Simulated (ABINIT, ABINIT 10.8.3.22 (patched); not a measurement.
# BaTe (Fm-3m): RPA correlation energy against the basis

How does the RPA correlation energy of BaTe (Fm-3m) approach its basis limit?

Calculated with ABINIT 10.8.3.22 (patched build); PBE and many-body steps on it, plane waves.

Most raw output is cut from this account.

The database entry behind the starting cell differs from later determinations by our own check (about 0.2 % short), so it need not match the best structure at ambient conditions.

### Step 1. The starting structure

Symmetry: Fm-3m, No. 225, cubic system. The conventional cell has a = 6.986 Å, b = 6.986 Å, c = 6.986 Å, α = 90.00°, β = 90.00°, γ = 90.00°. Nearest to Ba lie 6 Te at 3.49 Å. Nearest to Te lie 6 Ba at 3.49 Å. Farther neighbours and most contacts between anions are not listed.

The cell and positions come from the Crystallography Open Database and are kept as given unless a step says otherwise. Spin-orbit coupling is left out unless a step names it.

### Step 2. Empty states on the mesh, 2×2×2 mesh, 293 bands

This step: ABINIT 10.8.3.22 (patched build); DFT, PBE, plane waves, norm-conserving pseudopotentials.

The sums over transitions need many empty states on a uniform mesh; this step solves for them.

File run.abi:

```
acell 3*1.0 Angstrom
rprim 
  -0.000000000000 3.493000000000 3.493000000000
  3.493000000000 -0.000000000000 3.493000000000
  3.493000000000 3.493000000000 -0.000000000000
ntypat 2
znucl 56 52
natom 2
typat 1 2
xred 
  0.000000000000 0.000000000000 0.000000000000
  0.500000000000 0.500000000000 0.500000000000
pp_dirpath "pseudos"
pseudos "Ba.upf, Te.upf"
ecut 34
ngkpt 2 2 2
nshiftk 1
shiftk 0 0 0
kptopt 1
chksymbreak 0
iscf -2
irdden 1
istwfk *1
nband 293
nbdbuf 26
tolwfr 1e-09
nstep 60
prtvol 0
indata_prefix "in"
outdata_prefix "out"
tmpdata_prefix "tmp"
```

Started as:

```
$ abinit run.abi > log
```

It took 3.3 min on 1 MPI rank of Arm Neoverse V2, shared host; peak memory 0.16 GiB.

Numbers from this step:

- gap: 1.541 eV
- k of the valence top: 0, 0, 0
- k of the conduction bottom: 0.5, 0.5, 0
- least direct gap: 1.914 eV
- k points computed: 3
- lowest point of the top converged band, above the valence top: 108.2774 eV

On this mesh the gap is 1.541 eV.

The density comes from a self-consistent run that is not shown.

### Step 3. RPA energy: 2×2×2 mesh, 54 bands, screening to 43.5 eV

The RPA dielectric matrix is built and inverted for each q.

This step: RPA screening on PBE, plane waves, norm-conserving pseudopotentials.

run.abi, as its differences from that of step 2:

```diff
@@ -20,10 +20,15 @@
 chksymbreak 0
-iscf -2
-irdden 1
 istwfk *1
-nband 293
-nbdbuf 26
-tolwfr 1e-09
-nstep 60
-prtvol 0
+occopt 1
+irdwfk 1
+optdriver 3
+nband 54
+ecuteps 1.6
+inclvkb 2
+awtr 1
+symchi 1
+gwcalctyp 1
+nfreqre 0
+nfreqim 8
+gwrpacorr 1
 indata_prefix "in"
```

Started as:

```
$ abinit run.abi > log
```

Run time: 6.5 s. Hardware: 1 MPI rank; peak memory 0.19 GiB.

Numbers from this step:

```
ε∞ with local fields, on this mesh, along the program's q direction : 11.53
the same without local fields                                       : 13.84
plasma frequency                                                    : 20.51 eV
plane waves in the screening matrix                                 : 59
RPA correlation energy                                              : -10.64 eV
```

Local fields lower ε∞ by 17 %. On a Γ-centred mesh this coarse the value itself is usually too large, while a short band sum pulls it down.

### Step 4. RPA energy: 2×2×2 mesh, 102 bands, screening to 70.7 eV

run.abi, as its differences from that of step 3:

```diff
@@ -24,4 +24,4 @@
 optdriver 3
-nband 54
-ecuteps 1.6
+nband 102
+ecuteps 2.6
 inclvkb 2
```

Started as:

```
$ abinit run.abi > log
```

Run time: 14 s. Hardware: 1 MPI rank; peak memory 0.27 GiB.

This step gave:

```
ε∞ with local fields, on this mesh, along the program's q direction : 11.47
the same without local fields                                       : 13.85
plasma frequency                                                    : 20.51 eV
plane waves in the screening matrix                                 : 113
RPA correlation energy                                              : -15.77 eV
```

### Step 5. RPA energy: 2×2×2 mesh, 178 bands, screening to 108.8 eV

run.abi, as its differences from that of step 4:

```diff
@@ -24,4 +24,4 @@
 optdriver 3
-nband 102
-ecuteps 2.6
+nband 178
+ecuteps 4
 inclvkb 2
```

Started as:

```
$ abinit run.abi > log
```

The job ended after 37 s (1 MPI rank; peak memory 0.52 GiB).

This step gave:

```yaml
eps_infinity_with_local_fields_on_this_mesh_along_the_program_s_q_direction: 11.46
the_same_without_local_fields: 13.86
plasma_frequency: 20.51 eV
plane_waves_in_the_screening_matrix: 229
rpa_correlation_energy: -20.89 eV
```

### Step 6. RPA energy: 2×2×2 mesh, 267 bands, screening to 144.2 eV

run.abi, as its differences from that of step 5:

```diff
@@ -24,4 +24,4 @@
 optdriver 3
-nband 178
-ecuteps 4
+nband 267
+ecuteps 5.3
 inclvkb 2
```

Started as:

```
$ abinit run.abi > log
```

It took 75 s on 1 MPI rank; peak memory 0.73 GiB.

Numbers from this step:

- ε∞ with local fields, on this mesh, along the program's q direction: 11.46
- the same without local fields: 13.86
- plasma frequency: 20.51 eV
- plane waves in the screening matrix: 331
- RPA correlation energy: -24.59 eV

### Step 7. RPA energy: 2×2×2 mesh, 102 bands, screening to 136.1 eV, 2 frequencies

run.abi, as its differences from that of step 6:

```diff
@@ -24,4 +24,4 @@
 optdriver 3
-nband 267
-ecuteps 5.3
+nband 102
+ecuteps 5
 inclvkb 2
@@ -31,3 +31,3 @@
 nfreqre 0
-nfreqim 8
+nfreqim 2
 gwrpacorr 1
```

Started as:

```
$ abinit run.abi > log
```

It took 19 s on 1 MPI rank; peak memory 0.34 GiB.

Numbers from this step:

* ε∞ with local fields, on this mesh, along the program's q direction: 11.45
* the same without local fields: 13.85
* plasma frequency: 20.51 eV
* plane waves in the screening matrix: 331
* RPA correlation energy: -17.46 eV

### Step 8. The rungs together

Times are wall times on 1 MPI rank of Arm Neoverse V2, shared host, good to a factor of about two.

| bands | cutoff (eV) | plane waves | frequencies | E_c (eV/atom) | time |
| --- | --- | --- | --- | --- | --- |
| 54 | 43.5 | 59 | 8 | -5.321 | 6.5 s |
| 102 | 70.7 | 113 | 8 | -7.887 | 14 s |
| 178 | 108.8 | 229 | 8 | -10.443 | 37 s |
| 267 | 144.2 | 331 | 8 | -12.293 | 75 s |
| 102 | 136.1 | 331 | 2 | -8.729 | 19 s |

### Step 9. Summary of results

| Item | Value |
| --- | --- |
| 2×2×2 mesh, 54 bands, screening to 43.5 eV | -5.321 eV/atom |
| 2×2×2 mesh, 102 bands, screening to 70.7 eV | -7.887 eV/atom |
| 2×2×2 mesh, 178 bands, screening to 108.8 eV | -10.443 eV/atom |
| 2×2×2 mesh, 267 bands, screening to 144.2 eV | -12.293 eV/atom |
| limit by the two highest rungs | -15.81 eV/atom |

**Reading.** Rows off the diagonal of bands and cutoff are checks and stay out of the ladder. The energy is still falling: −1.850 eV/atom over the last rung. A line in cutoff^(−3/2) puts the limit near -15.81 eV/atom, 29 % beyond the top rung; the pair below gives -13.26, so the estimate is rough. The value holds the valence electrons of these pseudopotentials alone, on one mesh; differences between structures converge far faster than the total.

[Paths, hosts, dates, memory and timing lines, banners, echoed tables and standing remarks are left out of the program output.]

[Logs are printed without paths, hosts, clocks, repeated set-up lines and the standing remarks that a program may print on its own settings, such as how far it seeks lower states.]

[Runs of the session that timed out or met a known fault of the program may be left out.]

[Hosts, paths, dates, database ids (printed as entryN), source tags and the programs' standing remarks are cut or masked in the printed files.]

[G0W0 gaps are taken among the corrected bands and points alone; a level outside them can change the order at an edge.]

[Where the unnamed code stands beside ABINIT at settings called matched, ABINIT's density can come from a denser mesh and the files from another edition; pairs whose starting gaps differed by over 0.03 eV were left out, so agreement reads better than it is.]
